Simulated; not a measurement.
# Optical spectrum of KBr, level by level

Settings are changed, step by step, from a base run on KBr.

Program: an electronic-structure code. Level of theory: DFT, PBE, plane-wave PAW, default files, scalar-relativistic, independent-particle optical response without local fields. Results are calculated unless marked as measured.

This is a report of a sequence of runs, with most program output left out.

### 1. The structure

The structure is cubic, space group Fm-3m (No. 225). The conventional cell has a = 6.600 Å, b = 6.600 Å, c = 6.600 Å, α = 90.00°, β = 90.00°, γ = 90.00°. Nearest to Br lie 6 K at 3.30 Å. K has 6 Br at 3.30 Å nearest. Farther neighbours and most contacts between anions are not listed.

### 2. Spectrum

The spectrum is a sum over vertical transitions between filled and empty bands at the fixed density, so many empty bands are needed.

Input file input.yaml:

```yaml
crystal:
  lattice:
    - [0.0, 3.3, 3.3]
    - [3.3, 0.0, 3.3]
    - [3.3, 3.3, 0.0]
  atoms:
    - { symbol: Br, position: [0.5, 0.5, 0.5] }
    - { symbol: K, position: [0.0, 0.0, 0.0] }
kpoints:
  mp_grid: { grid: [6, 6, 6] }
scf:
  occupations: { method: fixed }
hamiltonian:
  xc: pbe
  pseudopotentials: { kind: paw }
output:
  optics:
    e_range: [0, 40]
    de: 0.05
    sigma: 0.2
    nscf_kmesh: { grid: [8, 8, 8] }
    bands: auto
```

On the command line:

```sh
> dft run input.yaml --threads 2 --pin off --max-ram 5120MiB --backend cpu --events-out ev --progress --plain --runs-dir out
```

Run time: 11 s. Hardware: 2 threads of Intel Xeon Platinum 8375C at 2.90GHz (Ice Lake), shared host; peak memory 0.58 GiB.

This step gave:

```
electronic dielectric constant ε∞, mean over x, y and z (by symmetry where fewer were run) : 2.823
absorption onset, first axis (α over 10⁴ cm⁻¹, or the direct gap if that lies higher)      : 4.435 eV
main peak of Im epsilon, first axis                                                        : 9.237 eV
centre of weight of the strongest loss peak in the window                                  : 24.23 eV
least direct gap on the mesh                                                               : 4.435 eV
bands summed                                                                               : 44
spectra valid up to                                                                        : 31.85 eV
program's estimate of the k-sum error in Im epsilon                                        : 0.05 %
electrons in the f-sum                                                                     : 13.41
```

The Im ε, any direction has structure finer than the step of the table below, so its rows give means over 1 eV, whole bins alone (the curve runs from 0 to 29.3 eV). Peaks (eV: height): 7.1: 4.82, 9.2: 4.86, 14.9: 2.03, 20.8: 2.22, 22.2: 1.80.

Table of Im ε, any direction by photon energy; means over each step:

```
photon energy (eV)  Im ε, any direction
                 3                    0
                 4               0.0243
                 5                0.579
                 6                 1.48
                 7                 4.21
                 8                 2.56
                 9                 3.67
                10                 3.10
                11                 1.08
                12                0.902
                13                0.594
                14                0.825
                15                 1.56
                16                0.609
                17                0.373
                18                0.954
                19                0.787
                20                 1.18
                21                 1.79
                22                 1.38
                23                0.830
                24                0.352
                25                0.347
                26                0.267
                27                0.115
                28                0.113
```

### 3. Spin-orbit coupling

Does spin-orbit coupling matter here? It needs spinor wave functions, so it costs several times more.

This step: DFT, PBE, plane-wave PAW, default files, with spin-orbit coupling, independent-particle optical response without local fields.

input.yaml, the sections that differ from step 2:

```yaml
hamiltonian:
  xc: pbe
  pseudopotentials: { kind: paw_fr }
magnetization:
  noncollinear: true
  spin_orbit: true
output:
  optics:
    e_range: [0, 15]
    de: 0.05
    sigma: 0.2
    nscf_kmesh: { grid: [8, 8, 8] }
    bands: { spectra_wanted_up_to: 15 }
# crystal, kpoints, scf: as in step 2
```

The job ended after 32 s (2 threads; peak memory 1 GiB; 62 s of CPU time).

This step gave:

| Quantity | Value |
| --- | --- |
| electronic dielectric constant ε∞, mean over x, y and z (by symmetry where fewer were run) | 2.826 |
| absorption onset, first axis (α over 10⁴ cm⁻¹, or the direct gap if that lies higher) | 4.275 eV |
| main peak of Im epsilon, first axis | 7.082 eV |
| centre of weight of the strongest loss peak in the window | 11.75 eV |
| least direct gap on the mesh | 4.275 eV |
| bands summed | 59 |
| spectra valid up to | 22.51 eV |
| program's estimate of the k-sum error in Im epsilon | 0.22 % |
| electrons in the f-sum | 12.90 |

The runs together. Table of Im ε by photon energy; read off at these points:

```
photon energy (eV)  base run  spin-orbit coupling
               3.0         0                    0
               4.0    1.5e-4              0.00312
               5.0     0.606                0.593
               6.0      1.19                 1.32
               7.0      4.80                 4.62
               8.0      2.49                 2.62
               9.0      4.05                 3.97
               9.2      4.86                 4.48
              10.0      3.24                 3.13
              11.0      1.00                 1.01
              12.0     0.914                0.931
              13.0     0.579                0.549
              14.0     0.472                0.696
              15.0      1.92                 1.78
              16.0     0.659                    -
              17.0     0.294                    -
              18.0      1.01                    -
              19.0     0.812                    -
              20.0      1.17                    -
              20.8      2.22                    -
              21.0      1.95                    -
              22.0      1.55                    -
              22.2      1.80                    -
              23.0     0.828                    -
              24.0     0.308                    -
              25.0     0.301                    -
              26.0     0.205                    -
              27.0     0.114                    -
              28.0    0.0966                    -
              29.0     0.229                    -
```

ε∞ hardly moves (2.823 to 2.826), the least direct gap goes from 4.44 to 4.27 eV, the onset goes from 4.44 to 4.27 eV and the main peak, at 9.24 eV before, now lies at 7.08 eV (another peak of like height takes the lead), at 2.9 times the base run's time.

### 4. One more variant

In this try the input is made faulty on purpose, to show what that does.

This step: DFT, PBE, plane-wave PAW, default files, scalar-relativistic, independent-particle optical response without local fields.

input.yaml, the sections that differ from step 3:

```yaml
scf:
  occupations: { method: fixed }
  max_iter: 60
hamiltonian:
  xc: pbe
  pseudopotentials: { kind: paw }
output:
  optics:
    e_range: [0, 40]
    de: 1.0
    sigma: 0.05
    nscf_kmesh: { grid: [8, 8, 8] }
    bands: auto
# crystal, kpoints: as in step 3
# magnetization: removed
```

Wall time 11 s (2 threads); peak memory 0.7 GiB; 19 s of CPU time.

The run finished. A setting was moved off its sound value on purpose, so it serves as a test and not as the result.

The fault put into the input: rows far coarser than the lines (output.optics.de = 1.0 and output.optics.sigma = 0.05).

The cure is to go back to the base run's input.

ε∞ stays at 2.82, the least direct gap stays at 4.44 eV, the main peak, at 9.24 eV before, now lies at 7.11 eV and the centre of weight of the strongest loss peak goes from 24.2 to 24.7 eV, at about the same cost. The lines are 0.05 eV wide here and 0.2 eV there, which moves peaks by itself.

The runs together. Im ε against photon energy; read off at these points:

```
photon energy (eV)  sound run  this run
               4.0     1.5e-4         0
               5.0      0.606     0.610
               6.0       1.19      1.11
               7.0       4.80      5.12
               8.0       2.49      2.56
               9.0       4.05      3.91
               9.2       4.86      3.79
              10.0       3.24      3.29
              11.0       1.00      1.09
              12.0      0.914     0.921
              13.0      0.579     0.582
              14.0      0.472     0.159
              15.0       1.92      2.21
              16.0      0.659     0.659
              17.0      0.294     0.275
              18.0       1.01      1.03
              19.0      0.812     0.856
              20.0       1.17      1.17
              20.8       2.22      1.76
              21.0       1.95      1.91
              22.0       1.55      1.57
              22.2       1.80      1.43
              23.0      0.828     0.859
              24.0      0.308     0.299
              25.0      0.301     0.227
              26.0      0.205     0.192
              27.0      0.114     0.116
              28.0     0.0966    0.0929
              29.0      0.229     0.222
```

### 5. Functional LDA

Another local or semilocal functional on the same cell shows how much of the result is the choice of functional.

This step: DFT, LDA, plane-wave PAW, default files, scalar-relativistic, independent-particle optical response without local fields.

input.yaml, the sections that differ from step 4:

```yaml
scf:
  occupations: { method: fixed }
hamiltonian:
  xc: lda
  pseudopotentials: { kind: paw }
output:
  optics:
    e_range: [0, 40]
    de: 0.05
    sigma: 0.2
    nscf_kmesh: { grid: [8, 8, 8] }
    bands: auto
# crystal, kpoints: as in step 4
```

The job ended after 9 s (2 threads; peak memory 0.6 GiB).

Numbers from this step:

| Property | Result |
| --- | --- |
| electronic dielectric constant ε∞, mean over x, y and z (by symmetry where fewer were run) | 2.954 |
| absorption onset, first axis (α over 10⁴ cm⁻¹, or the direct gap if that lies higher) | 4.031 eV |
| main peak of Im epsilon, first axis | 6.740 eV |
| centre of weight of the strongest loss peak in the window | 23.94 eV |
| least direct gap on the mesh | 4.031 eV |
| bands summed | 44 |
| spectra valid up to | 31.60 eV |
| program's estimate of the k-sum error in Im epsilon | 0.05 % |
| electrons in the f-sum | 13.37 |

The runs together. Im ε against photon energy; read off at these points:

```
photon energy (eV)  base run  functional LDA
               3.0         0               0
               4.0    1.5e-4           0.112
               5.0     0.606           0.853
               6.0      1.19            2.28
               6.7      3.75            5.02
               7.0      4.80            4.62
               8.0      2.49            2.07
               9.0      4.05            4.87
               9.2      4.86            4.38
              10.0      3.24            2.64
              11.0      1.00           0.687
              12.0     0.914           0.928
              13.0     0.579           0.426
              14.0     0.472           0.650
              15.0      1.92            1.78
              16.0     0.659           0.609
              17.0     0.294           0.570
              18.0      1.01            1.09
              19.0     0.812           0.601
              20.0      1.17            1.62
              20.8      2.22            1.61
              21.0      1.95            1.29
              22.0      1.55            1.80
              22.2      1.80            1.19
              23.0     0.828           0.776
              24.0     0.308           0.205
              25.0     0.301           0.511
              26.0     0.205           0.190
              27.0     0.114           0.118
              28.0    0.0966           0.128
              29.0     0.229               -
```

ε∞ goes from 2.82 to 2.95, the least direct gap goes from 4.44 to 4.03 eV, the onset goes from 4.44 to 4.03 eV and the main peak, at 9.24 eV before, now lies at 6.74 eV (another peak of like height takes the lead), at about the same cost.

### 6. Line width, 0.3 eV

The broadening is typed; it stands in for lifetimes and for the finite mesh, and it sets peak heights.

This step: DFT, PBE, plane-wave PAW, default files, scalar-relativistic, independent-particle optical response without local fields.

Changes to input.yaml since step 5:

```diff
@@ -13,3 +13,3 @@
 hamiltonian:
-  xc: lda
+  xc: pbe
   pseudopotentials: { kind: paw }
@@ -19,3 +19,3 @@
     de: 0.05
-    sigma: 0.2
+    sigma: 0.3
     nscf_kmesh: { grid: [8, 8, 8] }
```

The job ended after 6.9 s (2 threads; peak memory 0.56 GiB; 13 s of CPU time).

This step gave:

```
electronic dielectric constant ε∞, mean over x, y and z (by symmetry where fewer were run) : 2.824
absorption onset, first axis (α over 10⁴ cm⁻¹, or the direct gap if that lies higher)      : 4.435 eV
main peak of Im epsilon, first axis                                                        : 7.088 eV
centre of weight of the strongest loss peak in the window                                  : 24.23 eV
least direct gap on the mesh                                                               : 4.435 eV
bands summed                                                                               : 46
spectra valid up to                                                                        : 32.87 eV
program's estimate of the k-sum error in Im epsilon                                        : 0.15 %
electrons in the f-sum                                                                     : 13.45
```

[end of part 1 of 2]

[Logs are printed without paths, hosts, clocks, repeated set-up lines and the standing remarks that a program may print on its own settings, such as how far it seeks lower states.]

[Hosts, paths, dates, database ids (printed as entryN), source tags and the programs' standing remarks are cut or masked in the printed files.]
